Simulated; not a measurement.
# Formation energy and levels of the vacancy V_Cl (site 2) in Na2MgCl4 (Pbam)

Charge states of V_Cl (site 2) in Na2MgCl4 (Pbam), set against the band edges. Model: a cell of 42 host atoms with 1 Cl taken out.

Main program and level: unnamed code; place-levels on PBEsol runs: charge-transition levels and formation energies with image-charge correction and potential alignment at the atomic sites.

**1. Starting point**

The cell holds 41 atoms: 12 Na, 6 Mg and 23 Cl. Cell: a = 6.880 Å, b = 11.789 Å, c = 11.377 Å, α = 90.0°, β = 90.0°, γ = 90.0°. It derives from Na2MgCl4 (space group Pbam). Nearest the centre at fractional (0.621, 0.304, 0.667): Mg33 at 2.46 Å, Na16 at 2.78 Å, Na30 at 2.78 Å, Na17 at 2.78 Å, Na31 at 2.78 Å, Cl27 at 3.50 Å, Cl40 at 3.50 Å, Cl28 at 3.58 Å.

As a file:

```xyz
41
Lattice="6.8799 0.0000 0.0000 0.0000 11.7892 0.0000 0.0000 0.0000 11.3772" Properties=species:S:1:pos:R:3 pbc="T T T"
Na    0.5909    8.0272    1.8962
Na    6.2889    3.7620    1.8962
Na    2.8490    2.1326    1.8962
Na    4.0308    9.6566    1.8962
Mg    3.4399    5.8946    0.0000
Mg    0.0000    0.0000    0.0000
Cl    0.8293    2.3143    0.0000
Cl    6.0506    9.4748    0.0000
Cl    4.2692    3.5802    0.0000
Cl    2.6106    8.2089    0.0000
Cl    1.6257   11.2702    1.8962
Cl    5.2542    0.5189    1.8962
Cl    5.0656    6.4135    1.8962
Cl    1.8142    5.3757    1.8962
Na    0.5909    8.0272    5.6886
Na    6.2889    3.7620    5.6886
Na    2.8490    2.1326    5.6886
Na    4.0308    9.6566    5.6886
Mg    3.4399    5.8946    3.7924
Mg    0.0000    0.0000    3.7924
Cl    0.8293    2.3143    3.7924
Cl    6.0506    9.4748    3.7924
Cl    4.2692    3.5802    3.7924
Cl    2.6106    8.2089    3.7924
Cl    1.6257   11.2702    5.6886
Cl    5.2542    0.5189    5.6886
Cl    5.0656    6.4135    5.6886
Cl    1.8142    5.3757    5.6886
Na    0.5909    8.0272    9.4810
Na    6.2889    3.7620    9.4810
Na    2.8490    2.1326    9.4810
Na    4.0308    9.6566    9.4810
Mg    3.4399    5.8946    7.5848
Mg    0.0000    0.0000    7.5848
Cl    0.8293    2.3143    7.5848
Cl    6.0506    9.4748    7.5848
Cl    2.6106    8.2089    7.5848
Cl    1.6257   11.2702    9.4810
Cl    5.2542    0.5189    9.4810
Cl    5.0656    6.4135    9.4810
Cl    1.8142    5.3757    9.4810
```

Known beforehand: the electronic dielectric constant, (2.70, 2.76, 2.77), and the static one, (6.43, 8.70, 6.62), computed on the host (DFPT, PBEsol).

The cell's shortest repeat is 6.9 Å.

**2. The runs of each charge state**

A transition level is the Fermi level at which two charge states cost the same, so each charge needs its own total energy, at its own relaxed structure.

The atoms start from small random displacements, which break the site symmetry. Forces are taken at one point at (¼, ¼, ¼). The cell holds 1 electron more than the neutral one, with a uniform background that keeps it neutral on the whole.

One of the inputs; charge, spin and start change from state to state.

The input, qm1.relax/input.yaml:

```yaml
crystal:
  lattice:
    - [6.87985061, 0.0, 0.0]
    - [0.0, 11.78917421, 0.0]
    - [0.0, 0.0, 3.79239753]
  atoms:
    - { symbol: Na, position: [0.08588898, 0.6808967, 0.5] }
    - { symbol: Na, position: [0.91411102, 0.3191033, 0.5] }
    - { symbol: Na, position: [0.41411102, 0.1808967, 0.5] }
    - { symbol: Na, position: [0.58588898, 0.8191033, 0.5] }
    - { symbol: Mg, position: [0.5, 0.5, 0.0] }
    - { symbol: Mg, position: [0.0, 0.0, 0.0] }
    - { symbol: Cl, position: [0.12053902, 0.19631038, 0.0] }
    - { symbol: Cl, position: [0.87946098, 0.80368962, 0.0] }
    - { symbol: Cl, position: [0.62053902, 0.30368962, 0.0] }
    - { symbol: Cl, position: [0.37946098, 0.69631038, 0.0] }
    - { symbol: Cl, position: [0.23629736, 0.95598211, 0.5] }
    - { symbol: Cl, position: [0.76370264, 0.04401789, 0.5] }
    - { symbol: Cl, position: [0.73629736, 0.54401789, 0.5] }
    - { symbol: Cl, position: [0.26370264, 0.45598211, 0.5] }
  supercell: [1, 1, 3]
  defects: [{ vacancy: 36 }]
total_charge: -1
basis:
  ecutwfc: 420
  xc_grid: 2
hamiltonian:
  xc: pbesol
kpoints:
  mp_grid: { grid: [1, 1, 1], shift: [0.25, 0.25, 0.25] }
scf:
  occupations: { method: fixed }
  max_iter: 80
output:
  forces: true
  charged_corrections: { epsilon: [2.7, 2.76, 2.77], static_epsilon: [6.43, 8.7, 6.62] }
relax:
  f_tol: 0.02
  max_steps: 80
  random_displacement: { seed: 7591 }
checkpoint:
  write: "../qm1.relax.run"
  compress: false
  write_wavefunctions: true
  write_every: 100000
```

On the command line:

```
$ dft run input.yaml --threads 2 --pin off --max-ram 3768MiB --backend cpu --events-out ev --progress --plain --runs-dir out
```

The run of this state that the levels use, under PBEsol:

The input, qm1.point/input.yaml:

```yaml
crystal:
  checkpoint: "../qm1.relax.run"
  host: checkpoint
total_charge: -1
basis:
  ecutwfc: 420
  xc_grid: 2
hamiltonian:
  xc: pbesol
kpoints:
  mp_grid: { grid: [1, 1, 1], shift: [0.25, 0.25, 0.25] }
scf:
  occupations: { method: fixed }
  max_iter: 80
output:
  forces: true
  eigenvalues: true
  charged_corrections:
    epsilon: [2.7, 2.76, 2.77]
    static_epsilon: [6.43, 8.7, 6.62]
    defect_position: [0.620101, 0.30343, 0.666667]
  eigenstates: { localisation: true }
  populations: true
  band_densities: [{ bands: [v1, v1] }, { bands: [c1, c1] }]
  write_density: true
  write_potential: true
  volumetric_format: npy
checkpoint:
  read: "../qm1.relax.run"
  write: "../qm1.point.run"
  compress: false
  write_wavefunctions: false
  write_every: 100000
```

Relaxations under PBEsol at one point at (¼, ¼, ¼); times on 2 threads of Arm Neoverse V2, shared host:

```csv
charge,moment (μB),occupations,outcome,steps,largest displacement against the far atoms (Å),time
−1,0,fixed,converged,8,0.56,86 s
0,1,fixed,converged,4,0.12,98 s
+1,0,fixed,converged,7,0.33,70 s
```

Single points under PBEsol at one point at (¼, ¼, ¼); times on 2 threads of Arm Neoverse V2, shared host:

```
charge  moment (μB)  occupations    outcome  time
    −1            0        fixed  converged  12 s
     0            1        fixed  converged  29 s
    +1            0        fixed  converged  12 s
```

Distances (Å) from the ideal centre to the nearest atoms after relaxation with PBEsol:

```csv
charge,moment (μB),1.,2.,3.,4.,5.,6.
−1,0,Mg 1.89,Na 2.53,Na 2.53,Na 2.62,Na 2.63,Cl 3.60
0,1,Mg 2.33,Na 2.70,Na 2.72,Na 2.74,Na 2.75,Cl 3.48
+1,0,Mg 2.79,Na 2.97,Na 2.98,Na 2.99,Na 3.01,Cl 3.33
```

**3. Levels against the band edges, PBEsol**

A charged cell interacts with its images and the background, and its potential has another zero than the host's. place-levels removes the first by a point-charge model, screened by the static dielectric constant since the ions have relaxed around the charge, and the second by comparing potentials at atoms far from the defect.

The host is a run of the defect-free crystal in the same cutoffs, grids and k-points, so that basis and sampling errors cancel in part in the differences. Chemical potentials are energies per atom of Cl (Cl2 molecule), run with the same functional and cutoff.

The input, levels.point.yaml:

```yaml
host:
  run: host.point.run
states: [qm1.point.run, q0_M1.point.run, qp1.point.run]
geometry_from:
  qm1.point.run: qm1.relax.run
  q0_M1.point.run: q0_M1.relax.run
  qp1.point.run: qp1.relax.run
  host.point.run: host.relax.run
chemical_potentials:
  Cl:
    energy: -1060.711994
    dataset: "<sha256 of the dataset>"
```

On the command line:

```
$ dft place-levels levels.point.yaml -- --threads 2 --pin off --max-ram 3768MiB
```

Numbers of over 12 decimals in the logs are rounded to 6 here.

The log of the run:

```text
[... repeated set-up lines and file paths are left out, and long positions are rounded to six places ...]
(+1/0) 4.112 eV above the valence edge, 0.803 eV under the conduction edge
(0/-1) 4.511 eV above the valence edge, 0.404 eV under the conduction edge
formation energy of charge +1: +0.292 eV with the Fermi level at the valence edge
formation energy of charge 0: +4.403 eV with the Fermi level at the valence edge
formation energy of charge -1: +8.914 eV with the Fermi level at the valence edge
  edges by pbesol of host.levels_from (<dir>), its mesh sampled to repeats of 13.30 Å (the valence edge +0.046 eV and the conduction edge -0.761 eV from those of the host's own run), gap 4.915 eV; the host is sampled to repeats of 13.30 Å
  the defect's cells are sampled to repeats of 13.30 Å, like sampling
  charge +1: -53659.9587 eV with its correction of +0.056 eV, at epsilon [6.43, 8.7, 6.62], aligned at sites: -0.2153 eV, mean over 36 atomic sites at or beyond 3.44 Å from the host's site at [0.6205, 0.3037, 0.6667] by the defect at [0.6201, 0.3034, 0.6667], [...]
  charge 0: +0.000 eV for its dipole among its images, +0.003 omitted
  charge -1: -53647.6395 eV with its correction of +0.467 eV, at epsilon [6.43, 8.7, 6.62], aligned at sites: -0.1955 eV, mean over 36 atomic sites at or beyond 3.44 Å from the host's site at [0.6205, 0.3037, 0.6667] by the defect at [0.6201, 0.3034, 0.6667], [...]
  of states[2] (qp1.point.run): how wide its charge is, is not read beside other atoms or cores, and a band state would take no correction. [...]
  of states[1] (q0_M1.point.run): its displacements don't fall off away from the defect: farther atoms stand 0.026 Å off the host's places. [...]
  of states[0] (qm1.point.run): how wide its charge is, is not read beside other atoms or cores, and a band state would take no correction. [...]
Finding the band edges on the unit cell
Warning: crystal.symmetry: narrowed to the stabiliser of the k-point mesh — unitary ops 8 → 2; [...]
scf.lower_state_search is light: the run mostly follows only what its SCF or, in some runs, a test of equal spin channels shows. [...]
Engine: dft, aarch64-unknown-linux-gnu
Pseudopotentials: kind: paw
Pseudopotential: Na, paw, valence charge 9, recommended cutoff 420 eV (normal), Na.paw, content sha256 <sha256 of the dataset>
Pseudopotential: Mg, paw, valence charge 10, recommended cutoff 420 eV (normal), Mg.paw, content sha256 <sha256 of the dataset>
Pseudopotential: Cl, paw, valence charge 7, recommended cutoff 420 eV (normal), Cl.paw, content sha256 <sha256 of the dataset>
Functional definition: PBEsol
  name "PBEsol"
  cite "Perdew et al., Phys. Rev. Lett. 100, 136406 (2008) doi:10.1103/PhysRevLett.100.136406"
  cite "Perdew, Burke & Ernzerhof, Phys. Rev. Lett. 77, 3865 (1996) doi:10.1103/PhysRevLett.77.3865"
  parent pbesol
  exchange = pbesol_x
  correlation = pbesol_c
Crystal: 14 atoms, lattice volume = 307.593 Å³
Basis set: ecut = 420 eV, 5997 PW (Γ), exchange–correlation on 96×160×54 points (8 copies of the dense FFT grid, shifted against one another)
Bands: 70, of which v1, the nominal top of the filled ones, is band 56 counted from 1 (55 counted from 0)
Symmetry: 2 space group operations
k-points: 3
Non-local potential: Na, projectors of the file, l = 0: 3, l = 1: 2, l = 2: 1
Non-local potential: Mg, projectors of the file, l = 0: 3, l = 1: 2, l = 2: 1
Non-local potential: Cl, projectors of the file, l = 0: 2, l = 1: 2, l = 2: 2
PAW form: soft (Blöchl's): semilocal exchange-correlation on the pseudo side does not see the compensation charge
PAW frozen core: Na, regenerated for the run's functional, and the local potential with it (the file was generated under x = pbe(κ = 0.804, μ = 0.219515), c = pbe(β = 0.066725))
PAW frozen core: Mg, regenerated for the run's functional, and the local potential with it (the file was generated under x = pbe(κ = 0.804, μ = 0.219515), c = pbe(β = 0.066725))
PAW frozen core: Cl, regenerated for the run's functional, and the local potential with it (the file was generated under x = pbe(κ = 0.804, μ = 0.219515), c = pbe(β = 0.066725))
PAW one-centre angular grid: Na, 110 points (default); XC on 64 Gauss nodes
PAW one-centre angular grid: Mg, 110 points (default); XC on 64 Gauss nodes
PAW one-centre angular grid: Cl, 110 points (default); XC on 64 Gauss nodes
Initial density: superposition of atomic densities (neutral atoms: chi_scale 0, normalization atom), corrected by the library's trained network
Initial wavefunctions: pseudopotential atomic-orbital guess
Functional: x = pbesol(κ = 0.804, μ = 0.123457), c = pbesol(β = 0.046)
SCF iter   1: F=—  HF=-18239.723440 eV  |F-HF|=—  |Δ(HF+E_count)|=         —  Δρ=3.79e-3  dr2=5.54e-2  ethr=1.77e-3  ⟨swp⟩=5.7  Hψ=791  notcnv=0  defer=34
all-band conjugate gradients solve this SCF's bands
preconditioner: auto → Resta (q_TF=auto, 2.305 Å⁻¹)  ε∞=2.9  [insulator: Δε(μ)=5.666 eV  Ē_g=12.282 eV  n_scr=66 (ndim 8)  ℏωp=16.9 eV  f_vac=0.066  ε∞_Penn≈2.9]
SCF iter   2: F=—  HF=-18239.705904 eV  |F-HF|=—  |Δ(HF+E_count)|=   1.75e-2  Δρ=1.36e-3  dr2=7.08e-3  ethr=4.95e-5  ⟨swp⟩=2.0  Hψ=349  notcnv=0  defer=36
SCF iter   3: F=—  HF=-18239.704493 eV  |F-HF|=—  |Δ(HF+E_count)|=   1.41e-3  Δρ=3.78e-4  dr2=3.36e-4  ethr=6.32e-6  ⟨swp⟩=2.0  Hψ=308  notcnv=0  defer=36
SCF iter   4: F=—  HF=-18239.704597 eV  |F-HF|=—  |Δ(HF+E_count)|=   1.04e-4  Δρ=5.70e-5  dr2=8.64e-6  ethr=3.00e-7  ⟨swp⟩=3.0  Hψ=303  notcnv=0  defer=36
SCF iter   5: F=—  HF=-18239.704661 eV  |F-HF|=—  |Δ(HF+E_count)|=   6.37e-5  Δρ=1.90e-5  dr2=9.23e-7  ethr=7.71e-9  ⟨swp⟩=2.0  Hψ=347  notcnv=0  defer=31
SCF iter   6: F=-18239.704662 eV  HF=-18239.704662 eV  |F-HF|=2.16e-8  |Δ(HF+E_count)|=   1.16e-6  Δρ=2.82e-6  dr2=3.75e-8  ethr=8.93e-11  ⟨swp⟩=14.7  Hψ=1175  notcnv=0
SCF 1 converged in 6 iterations: F = -18239.704662 eV  dr2 = 3.75e-8
  greatest PAW one-centre occupation: 1.000 electrons in one spin orbital (limit 2), on the Mg atom at site 5 (counted from 0), in its partial waves of l = 0
NSCF: frozen V_eff on 112 k-points
NSCF: frozen V_eff on 112 k-points
[...]
SCF converged after 6 iterations
Free energy (F): -18239.704662 eV
Harris-Foulkes:  -18239.704662 eV  (|F-HF|=2.16e-8)
Internal energy: -18239.704662 eV  (E = F + TS)
E sigma→0 (E₀):  -18239.704662 eV
Fermi energy:    1.801955 eV
--- Per-component energies (eV) ---
  E_band       = -1725.237541
  E_kinetic    = 1929.821880
  E_local      = -10670.954913  (includes V_loc(G=0)·N_el)
  E_nonlocal   = 886.602596
  E_hartree    = 3784.587135
  E_xc         = -1063.184171
  E_vxc        = -1249.933853  (∫ρ·V_xc dr)
  E_paw        = -6711.949971  (= ΣΔE_a)
  E_vpaw       = -189.947171  (= ΣTr[D̂ρ^β])
  E_aug_tail   = 0.000681  (compensation charges beyond the density's cutoff)
  E_ewald      = -6395.591855
  E_core_change = 0.963956  (= ΣΔE_core)
  E_smearing   = -0.000000  (= −TS)
  E_closure    = 0.000000  (closes the sum)
  Σ components = -18239.704662   (vs F -18239.704662, Δ=0.00e0)
  [band-id]    e_kinetic+e_local+e_nonlocal+2·e_hartree+e_vxc+e_vpaw+e_augmentation_tail = -1725.236511   (vs E_band -1725.237541, Δ=1.03e-3)
--- Band table (eV) ---
  k-point 0: bands = ["-71.2507", "-71.2492", "-46.9983", "-46.9983", [... 62 left out ...] "10.5663", "10.7791", "11.5511", "11.5818"]
  k-point 1: bands = ["-71.2507", "-71.2491", "-46.9979", "-46.9978", [... 62 left out ...] "10.7708", "10.9640", "11.1813", "11.4195"]
  [... further k-points left out ...]
  band table: 70 of 70 bands, residual norms ≤ 1.0e-3 eV; checked for missing levels (by up to 7 random probe vectors, on a GPU possibly others besides, in at most 1 round, or by a solve in the whole basis): settled at every k-point
Analysis tables were printed to stdout; those that stand in <dir> are files there too
```

Wall time 3.5 min (2 threads of Arm Neoverse V2, shared host).

Reading the cycles: dr2 is the Hartree energy of the density residual (eV), the measure of convergence; HF is the Harris–Foulkes estimate of the energy, which meets the free energy F at convergence.

Levels between the charges placed, in eV above the valence top:

|  | gap (eV) | (+1/0) | (0/−1) |
| --- | --- | --- | --- |
| PBEsol | 4.91 | 4.11 | 4.51 |

Corrections by state:

| charge | moment (μB) | image terms and alignment (eV) | band filling (eV) | ε used | over the lowest of its charge, as the program ranks them, band filling apart (eV) |
| --- | --- | --- | --- | --- | --- |
| +1 | 0.0 | 0.056 | - | principal values (6.43, 6.62, 8.70) | 0.000 |
| 0 | 1.0 | 0.000 | - | - | 0.000 |
| −1 | 0.0 | 0.467 | - | principal values (6.43, 6.62, 8.70) | 0.000 |

From the program's caveats on the states, each cut to its opening words:

- charge +1, −1: how wide its charge is, is not read beside other atoms or cores, and a band state would take no correction
- charge +1: its displacements don't fall off away from the defect: farther atoms stand 0.078 Å off the host's places
- charge 0 (1 μB): its displacements don't fall off away from the defect: farther atoms stand 0.026 Å off the host's places
- charge −1: the far atoms show a dipole or second moment of the defect's charge, for which the correction takes or leaves out 0.062 eV: further moments aren't read, and [...]
- charge −1: its displacements don't fall off away from the defect: farther atoms stand 0.085 Å off the host's places

Chemical potentials of the elements' reference phases, run alike. Formation energy by charge state (elemental references; gap 4.91 eV):

```csv
charge,at valence top (eV),at conduction bottom (eV),correction included (eV)
+1,0.29,5.21,0.06
0,4.40,4.40,0.00
−1,8.91,4.00,0.47
```

(Fermi level (eV), lowest formation energy (eV)): (0.00, 0.29), (0.45, 0.74), (0.89, 1.18), (1.34, 1.63), (1.79, 2.08), (2.23, 2.52), (2.68, 2.97), (3.13, 3.42), (3.58, 3.87), (4.02, 4.31), (4.47, 4.40), (4.91, 4.00)

The lowest state changes at 4.11 eV (+1/0) and 4.51 eV (0/−1) above the valence top.

**4. Results**

- gap of the host: 4.91 eV (PBEsol)
- level (plus 1/0): 4.11 eV above the valence top
- level (0/minus 1): 4.51 eV above the valence top
- lowest of the charges placed, just above the valence top (0.02 eV): +1
- lowest of the charges placed, just below the conduction bottom (0.02 eV): −1
- lowest formation energy at mid-gap of the charges run, elemental references: 2.75 eV

What this shows: Of the charges placed (−1, 0 and +1), the lowest changes at 4.11 eV (+1/0) and 4.51 eV (0/−1) above the valence top, in a gap of 4.91 eV. (0/−1) lies nearer to a band edge than the share of the finite-size correction in it (0.47 eV), and that correction holds for a localised charge alone. Charges above +1 and below −1 were not placed, so these runs say nothing of levels that involve them. States placed: +1 at 0 μB; 0 at 1 μB; −1 at 0 μB. Other spin states or structures, where not listed, weren't placed. What this leaves open: one k-point off the zone centre stands for the whole zone; the images are only 6.9 Å apart; PBEsol makes the gap too small and tends to spread out bound carriers; where a gas molecule sets a chemical potential or the host's formation energy, its binding is uncorrected.

[Logs are printed without paths, hosts, clocks, repeated set-up lines and the standing remarks that a program may print on its own settings, such as how far it seeks lower states.]

[Hosts, paths, dates, database ids (printed as entryN), source tags and the programs' standing remarks are cut or masked in the printed files.]

[Where a table of states has a column of steps, it counts the stored structures, which are thinned; the runs took as many ionic steps or more.]

[A defect's name tells the site on which it was built; relaxed atoms can leave that site.]

[For some hosts the program warned that the k-mesh of the response run may be too coarse for force constants and the static dielectric constant; such warnings are not shown here.]
